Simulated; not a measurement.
# BN (F-43m): modes against biaxial strain in the (001) plane, part 2 of 3

Wanted: the shifts of the zone-centre modes of BN (F-43m) with strain.

DFT PBE, scalar-relativistic, plane waves, PAW; PAW set soft_1.

So far. Step 3 (Tight relaxation): The forces vanish by symmetry and the pressure is -0.009 GPa, within the tolerances set. The cell now holds 5.95 Å³/atom.

### Step 4. Zone-centre response at rest

The modes at rest are the reference of the series, and the response to a field gives the dielectric tensor and the Born charges.

Contents of input.yaml:

```yaml
crystal:
  lattice:
    - [0.0, 1.8120428303, 1.8120428303]
    - [1.8120428303, 0.0, 1.8120428303]
    - [1.8120428303, 1.8120428303, 0.0]
  atoms:
    - { symbol: B, position: [0.0, 0.0, 0.0] }
    - { symbol: "N", position: [0.25, 0.25, 0.25] }
kpoints:
  mp_grid: { grid: [12, 12, 12] }
hamiltonian:
  xc: pbe
  pseudopotentials: { kind: paw, paw: { folder: soft_1 } }
scf:
  occupations: { method: fixed }
output:
  eigenvalues: true
phonons:
  method: dfpt
  dielectric: true
  rigid_motions: translations
```

Launch:

```sh
$ dft run input.yaml --threads 4 --pin off --max-ram 10240MiB --backend cpu --events-out ev --progress --plain --runs-dir out
```

Numbers of over 12 decimals in the logs are rounded to 6 here.

Output:

```text
[...]
Crystal: 2 atoms, lattice volume = 11.900 Å³
Basis set: ecut = 420 eV, 259 PW (Γ), exchange–correlation on 36×36×36 points (8 copies of the dense FFT grid, shifted against one another)
Bands: 8, of which v1, the nominal top of the filled ones, is band 4 counted from 1 (3 counted from 0)
Symmetry: 24 space group operations
k-points: 280 of 1728 (irreducible under 4 space group operations, time reversal used)
[...]
SCF iter   1: F=—  HF=-542.921303 eV  |F-HF|=—  |Δ(HF+E_count)|=         —  Δρ=1.44e-1  dr2=2.00e0  ethr=3.10e-3  ⟨swp⟩=3.9  Hψ=12662  notcnv=0  defer=486
[...]
SCF iter   8: F=-542.280073 eV  HF=-542.280073 eV  |F-HF|=4.55e-13  |Δ(HF+E_count)|=  9.63e-11  Δρ=1.08e-7  dr2=7.58e-13  ethr=1.25e-12  ⟨swp⟩=6.5  Hψ=11439  notcnv=0
SCF 1 converged in 8 iterations: F = -542.280073 eV  dr2 = 7.58e-13
[...]
NSCF: frozen V_eff on 1 k-points
DFPT response loops at Γ: preconditioner auto → none (the input reference at scf.mixing.eps_inf says where Resta's filter doesn't serve); β = 0.50; Broyden in place of MSR1
SCF converged after 8 iterations
Free energy (F): -542.280073 eV
[...]
Internal energy: -542.280073 eV  (E = F + TS)
E sigma→0 (E₀):  -542.280073 eV
Fermi energy:    11.048870 eV
[...]
--- Band table (eV; the first three rows and the last of 280) ---
[...]
--- Phonons (Γ-DFPT): 2 representative perturbations + reference, on 280 of 1728 k-points (Σ response iterations 6) ---
  k mesh reduced under 4 symmetry operations, with k and −k counted as one. Each operation leaves every solved perturbation unchanged. A smaller set is not considered because the run solves the response to a homogeneous field
  ASR residual: 4.710e-5 → 0.000e0 eV/Å²; symmetrization residual: 4.576e-7 eV/Å²
  ASR residual per site (eV/Å²): 3.26e-7 4.71e-5
  Γ frequencies (cm⁻¹): 0.00 0.00 0.00 1025.29 1025.29 1025.29
  ε∞ (high-frequency dielectric tensor):
        4.615035     0.000000    -0.000000
       -0.000000     4.615035     0.000000
        0.000000     0.000000     4.615035
  ε⁰ (static dielectric tensor: ions relaxed, cell fixed):
        6.976344     0.000000     0.000000
       -0.000000     6.976344     0.000000
        0.000000     0.000000     6.976344
  ε⁰ − ε∞ (ionic part):
        2.361309    -0.000000     0.000000
       -0.000000     2.361309     0.000000
        0.000000     0.000000     2.361309
  softest optical mode at Γ: 1025.29 cm⁻¹; the repairs (sum rule, projections) moved no ω² at Γ by more than (0.99 cm⁻¹)²
  Born effective charges Z* (e; rows j = field, columns β = displacement):
    site 0:
         1.91378   -0.00000    0.00000
         0.00000    1.91378   -0.00000
         0.00000   -0.00000    1.91378
    site 1:
        -1.91378    0.00000   -0.00000
        -0.00000   -1.91378    0.00000
        -0.00000    0.00000   -1.91378
  Z* charge neutrality: 6.596e-8 e pre-enforcement
  k-mesh period / interband length: 30.8 Å / 1.30 Å = 23.62 at k = (0.0000, 0.0000, 0.0000), direct gap 8.789 eV — 14 or more, which is no proof of convergence
  optical modes at Γ without the LO–TO term, one row a degenerate level:
      ω (cm⁻¹)  modes    IR ((D/Å)²/amu)
       1025.29      3            41.5474
  optical modes at Γ + LO–TO along q̂ = [1.0000, 0.0000, 0.0000]:
      ω (cm⁻¹)  modes    IR ((D/Å)²/amu)
       1025.29      2            27.6983
       1260.59      1            13.8491
  optical modes at Γ + LO–TO along q̂ = [0.0000, 1.0000, 0.0000]:
      ω (cm⁻¹)  modes    IR ((D/Å)²/amu)
       1025.29      2            27.6983
       1260.59      1            13.8491
  optical modes at Γ + LO–TO along q̂ = [0.0000, 0.0000, 1.0000]:
      ω (cm⁻¹)  modes    IR ((D/Å)²/amu)
       1025.29      2            27.6983
       1260.59      1            13.8491
```

It took 12 s on 4 threads of Intel Xeon at 2.50GHz (Skylake/Cascade Lake), shared host; peak memory 0.4 GiB.

Numbers from this step:

* sum-rule residual before enforcement: 4.71e-5 eV/Å²
* miss of the charge sum rule: 6.60e-8 e
* point group: -43m
* highest optical mode at the zone centre (no LO-TO term): 1025 cm⁻¹
* lowest optical zone-centre mode: 1025 cm⁻¹
* mean high-frequency dielectric constant: 4.615
* largest Born charge (third of the trace): 1.914 e
* mean static dielectric constant: 6.976
* top of the zone-centre spectrum with the field: 1261 cm⁻¹

Without the LO-TO term. Patterns of degenerate modes are one choice out of their space. Modes at Γ, with each element's share of the kinetic energy:

```csv
mode,frequency (cm⁻¹),symmetry,B %,N %
1,0.0,acoustic,44,56
2,0.0,acoustic,44,56
3,0.0,acoustic,44,56
4,1025.3,T2,56,44
5,1025.3,T2,56,44
6,1025.3,T2,56,44
```

Displacements in mode 5 (1025.3 cm⁻¹), the largest set to 1:
```
B1   1.00  0.17  0.00
N2  -0.77 -0.13  0.00
```

Optical modes at the zone centre, without and with the macroscopic field of the longitudinal modes; each column is sorted by frequency, so a row need not hold one and the same mode. Modes with and without the field, by row:

```csv
rank among optical modes,no field (cm⁻¹),"q along (1, 0, 0) (cm⁻¹)"
1,1025,1025
2,1025,1025
3,1025,1261
```

Born charge (rows field, columns displacement) (e), principal values of the symmetric part by kind of site:

```csv
atom,atoms with these values,low,middle,high,mean
B1,1,1.91,1.91,1.91,1.91
N2,1,-1.91,-1.91,-1.91,-1.91
```

In full for N2:

```
-1.91  0.00  0.00
 0.00 -1.91  0.00
 0.00  0.00 -1.91
```

High-frequency dielectric tensor:

```
4.62 0.00 0.00
0.00 4.62 0.00
0.00 0.00 4.62
```

Static dielectric tensor (ions relaxed, fixed cell):

```
6.98 0.00 0.00
0.00 6.98 0.00
0.00 0.00 6.98
```

Transverse modes. Lines of the infrared spectrum (strongest = 100):

```csv
position (cm⁻¹),label,relative intensity
1025,T2,100
```

Before it was imposed, the acoustic sum rule was missed by 4.7e-5 eV/Å² and the charge sum rule by 6.6e-8 e. Small misses are needed for a sound result but don't prove that mesh and cutoff are converged. The lowest optical mode is real, 1025 cm⁻¹.

### Step 5. Relaxation of a member: biaxial strain of +4 % in the (001) plane

The cell takes a biaxial strain of +4 % in the (001) plane. The strained lengths are held, while the rest of the cell and the atoms relax.

input.yaml, the sections that differ from step 4:

```yaml
crystal:
  lattice:
    - [0.0, 1.8845245435, 1.7883842943]
    - [1.8845245435, 0.0, 1.7883842943]
    - [1.8845245435, 1.8845245435, 0.0]
  atoms:
    - { symbol: B, position: [0.0, 0.0, 0.0] }
    - { symbol: "N", position: [0.25, 0.25, 0.25] }
  conventional_axes: [[-1, 1, 1], [1, -1, 1], [1, 1, -1]]
output:
  forces: true
  stress: true
  eigenvalues: true
relax:
  adjacent_minimum: "off"
  f_tol: 0.001
  max_steps: 60
  cell: { stress_tol: 0.01, fix: [a, b, gamma] }
# kpoints, hamiltonian, scf: as in step 4
# phonons: removed
```

Output:

```text
[...]
Crystal: 2 atoms, lattice volume = 12.703 Å³
Basis set: ecut = 420 eV, 257 PW (Γ), exchange–correlation on 36×36×36 points (8 copies of the dense FFT grid, shifted against one another)
Bands: 8, of which v1, the nominal top of the filled ones, is band 4 counted from 1 (3 counted from 0)
Symmetry: 8 space group operations
[...]
k-points: 163 of 1728 (time reversal used)
[...]
P = ⅓ Tr σ = -20.1721 GPa (-201.721 kbar)
--- Band table (eV; the first three rows and the last of 163) ---
[...]
--- Relaxed structure (4 steps of the walk, 4 accepted, 2 SCFs on fresh bases) ---
[...]
cell:  # Å, volume = 12.6457 Å³
    - [0, 1.8845245435, 1.780365]
    - [1.8845245435, 0, 1.780365]
    - [1.8845245435, 1.8845245435, 0]
  atoms:
    - { symbol: B, position: [0, 0, 0] }
    - { symbol: N, position: [0.25, 0.25, 0.25] }
[key lines of the parts left out:]
SCF converged after 5 iterations
Free energy (F): -542.184478 eV
Fermi energy:    10.435061 eV
```

Elapsed: 9.7 s, on 4 threads; peak memory 0.33 GiB; 32 s of CPU time.

Relaxation path:

```csv
step,energy less that of the first step (eV),largest force component (eV/Å),pressure (GPa),volume (Å³)
1,0.0000,0.0000,-21.47,12.70
2,-0.0007,0.0000,-20.38,12.66
3,-0.0007,0.0000,-20.17,12.65
4*,-0.0005,0.0000,-20.20,12.65
5,-0.0005,0.0000,-20.17,12.65
6*,-0.0005,0.0000,-20.17,12.65
```

Relaxation steps marked * repeat the geometry before them on a plane-wave basis chosen anew for their cell, so energy and pressure can jump there.

Forces are held to the 8 operations that the run works with; a distortion that breaks them can't arise in this run.

```csv
"conventional cell, symmetrised",before,after,change
a (Å),2.665,2.665,-0.0 %
b (Å),2.665,2.665,-0.0 %
c (Å),3.577,3.561,-0.4 %
volume (Å³/atom),6.35,6.32,-0.4 %
```

The relaxed structure:

```xyz
2
Lattice="0.0000 1.8845 1.7804 1.8845 0.0000 1.7804 1.8845 1.8845 0.0000" Properties=species:S:1:pos:R:3 pbc="T T T"
B     0.0000    0.0000    0.0000
N     0.9423    0.9423    0.8902
```

This step gave:

```yaml
pressure: -20.17 GPa
gap_on_the_k_mesh: 3.490 eV
volume_per_atom: 6.323 Å³
```

The forces vanish by symmetry.

### Step 6. Zone-centre modes of the member: biaxial strain of +4 % in the (001) plane

The zone-centre modes follow for biaxial strain of +4 % in the (001) plane, with the response to a field.

input.yaml, the sections that differ from step 5:

```yaml
crystal:
  lattice:
    - [0.0, 1.8845245435, 1.7803647908]
    - [1.8845245435, 0.0, 1.7803647908]
    - [1.8845245435, 1.8845245435, 0.0]
  atoms:
    - { symbol: B, position: [0.0, 0.0, 0.0] }
    - { symbol: "N", position: [0.25, 0.25, 0.25] }
output:
  eigenvalues: true
phonons:
  method: dfpt
  dielectric: true
  rigid_motions: translations
# kpoints, hamiltonian, scf: as in step 5
# relax: removed
```

Output:

```text
[...]
Crystal: 2 atoms, lattice volume = 12.646 Å³
Basis set: ecut = 420 eV, 257 PW (Γ), exchange–correlation on 36×36×36 points (8 copies of the dense FFT grid, shifted against one another)
Bands: 8, of which v1, the nominal top of the filled ones, is band 4 counted from 1 (3 counted from 0)
Symmetry: 8 space group operations
k-points: 868 of 1728 (irreducible under 1 space group operation, time reversal used)
[...]
SCF iter   1: F=—  HF=-542.739124 eV  |F-HF|=—  |Δ(HF+E_count)|=         —  Δρ=1.31e-1  dr2=1.83e0  ethr=3.10e-3  ⟨swp⟩=3.8  Hψ=39344  notcnv=0  defer=1596
[...]
SCF iter   8: F=-542.184478 eV  HF=-542.184478 eV  |F-HF|=2.16e-12  |Δ(HF+E_count)|=   1.02e-9  Δρ=1.41e-7  dr2=1.56e-12  ethr=1.25e-12  ⟨swp⟩=7.0  Hψ=37861  notcnv=0
SCF 1 converged in 8 iterations: F = -542.184478 eV  dr2 = 1.56e-12
[...]
SCF converged after 8 iterations
Free energy (F): -542.184478 eV
[...]
Internal energy: -542.184478 eV  (E = F + TS)
E sigma→0 (E₀):  -542.184478 eV
Fermi energy:    10.435060 eV
[...]
--- Band table (eV; the first three rows and the last of 868) ---
[...]
k mesh reduced under 1 symmetry operation, with k and −k counted as one. Each operation leaves every solved perturbation unchanged. A smaller set is not considered because the run solves the response to a homogeneous field
  ASR residual: 3.166e-5 → 0.000e0 eV/Å²; symmetrization residual: 4.638e-7 eV/Å²
  ASR residual per site (eV/Å²): 1.97e-5 3.17e-5
  Γ frequencies (cm⁻¹): 0.00 0.00 0.00 930.03 930.03 972.88
  ε∞ (high-frequency dielectric tensor):
        4.793843     0.000000    -0.000000
        0.000000     4.793843    -0.000000
       -0.000000     0.000000     4.526236
  ε⁰ (static dielectric tensor: ions relaxed, cell fixed):
        7.761103    -0.000000    -0.000000
       -0.000000     7.761103     0.000000
       -0.000000     0.000000     6.821777
  ε⁰ − ε∞ (ionic part):
        2.967260    -0.000000    -0.000000
       -0.000000     2.967260     0.000000
       -0.000000     0.000000     2.295541
[...]
Born effective charges Z* (e; rows j = field, columns β = displacement):
    site 0:
         2.00607   -0.00000    0.00000
        -0.00000    2.00607    0.00000
         0.00000    0.00000    1.84574
    site 1:
        -2.00607    0.00000    0.00000
         0.00000   -2.00607   -0.00000
         0.00000   -0.00000   -1.84574
  Z* charge neutrality: 6.423e-6 e pre-enforcement
[...]
optical modes at Γ without the LO–TO term, one row a degenerate level:
      ω (cm⁻¹)  modes    IR ((D/Å)²/amu)
        930.03      2            30.4344
        972.88      1            12.8820
  optical modes at Γ + LO–TO along q̂ = [1.0000, 0.0000, 0.0000]:
      ω (cm⁻¹)  modes    IR ((D/Å)²/amu)
        930.03      1            15.2172
        972.88      1            12.8820
       1183.36      1            15.2172
  optical modes at Γ + LO–TO along q̂ = [0.0000, 1.0000, 0.0000]:
      ω (cm⁻¹)  modes    IR ((D/Å)²/amu)
        930.03      1            15.2172
        972.88      1            12.8820
       1183.36      1            15.2172
  optical modes at Γ + LO–TO along q̂ = [0.0000, 0.0000, 1.0000]:
      ω (cm⁻¹)  modes    IR ((D/Å)²/amu)
        930.03      2            30.4344
       1194.37      1            12.8820
```

Elapsed: 33 s, on 4 threads; peak memory 0.61 GiB.

Numbers from this step:

| Property | Result |
| --- | --- |
| sum-rule residual before enforcement | 3.17e-5 eV/Å² |
| miss of the charge sum rule | 6.42e-6 e |
| point group | -42m |
| highest optical mode at the zone centre (no LO-TO term) | 972.9 cm⁻¹ |
| lowest optical zone-centre mode | 930.0 cm⁻¹ |
| mean high-frequency dielectric constant | 4.705 |
| largest Born charge (third of the trace) | 1.953 e |
| mean static dielectric constant | 7.448 |
| top of the zone-centre spectrum with the field | 1194 cm⁻¹ |

Without the LO-TO term. Patterns of degenerate modes are one choice out of their space. The modes at Γ (shares of kinetic energy by element, %):

```csv
mode,frequency (cm⁻¹),symmetry,B %,N %
1,0.0,acoustic,44,56
2,0.0,acoustic,44,56
3,0.0,acoustic,44,56
4,930.0,E,56,44
5,930.0,E,56,44
6,972.9,B2,56,44
```

Transverse modes. Lines of the infrared spectrum (strongest = 100):

```csv
position (cm⁻¹),label,relative intensity
930,E,100
973,B2,42
```

Without the LO-TO term the lowest optical mode is real, 930 cm⁻¹, and the highest lies at 972.9 cm⁻¹.

For the highest optical mode at the zone centre (no LO-TO term), step 4 gave 1025 cm⁻¹; this run, with strain 4 %, gives 973 cm⁻¹ (-5 %).

### Step 7. Relaxation of a member: biaxial strain of -4 % in the (001) plane

The cell takes a biaxial strain of -4 % in the (001) plane. The strained lengths are held, while the rest of the cell and the atoms relax.

input.yaml, the sections that differ from step 6:

```yaml
crystal:
  lattice:
    - [0.0, 1.7395611171, 1.8351625836]
    - [1.7395611171, 0.0, 1.8351625836]
    - [1.7395611171, 1.7395611171, 0.0]
  atoms:
    - { symbol: B, position: [0.0, 0.0, 0.0] }
    - { symbol: "N", position: [0.25, 0.25, 0.25] }
  conventional_axes: [[-1, 1, 1], [1, -1, 1], [1, 1, -1]]
output:
  forces: true
  stress: true
  eigenvalues: true
relax:
  adjacent_minimum: "off"
  f_tol: 0.001
  max_steps: 60
  cell: { stress_tol: 0.01, fix: [a, b, gamma] }
# kpoints, hamiltonian, scf: as in step 6
# phonons: removed
```

Output:

```text
[...]
Crystal: 2 atoms, lattice volume = 11.107 Å³
Basis set: ecut = 420 eV, 199 PW (Γ), exchange–correlation on 36×36×36 points (8 copies of the dense FFT grid, shifted against one another)
Bands: 8, of which v1, the nominal top of the filled ones, is band 4 counted from 1 (3 counted from 0)
Symmetry: 8 space group operations
[...]
k-points: 163 of 1728 (time reversal used)
[...]
P = ⅓ Tr σ = 27.0346 GPa (270.346 kbar)
--- Band table (eV; the first three rows and the last of 163) ---
[...]
--- Relaxed structure (5 steps of the walk, 5 accepted, 2 SCFs on fresh bases) ---
[...]
cell:  # Å, volume = 11.1527 Å³
    - [0, 1.7395611171, 1.842762]
    - [1.7395611171, 0, 1.842762]
    - [1.7395611171, 1.7395611171, 0]
  atoms:
    - { symbol: B, position: [0, 0, 0] }
    - { symbol: N, position: [0.250000, 0.250000, 0.25] }
[key lines of the parts left out:]
SCF converged after 5 iterations
Free energy (F): -542.167342 eV
Fermi energy:    12.338408 eV
```

Wall time 11 s (4 threads); peak memory 0.33 GiB; 35 s of CPU time.

[end of part 2 of 3]

[Logs are printed without paths, hosts, clocks, repeated set-up lines and the standing remarks that a program may print on its own settings, such as how far it seeks lower states.]

[Hosts, paths, dates, database ids (printed as entryN), source tags and the programs' standing remarks are cut or masked in the printed files.]
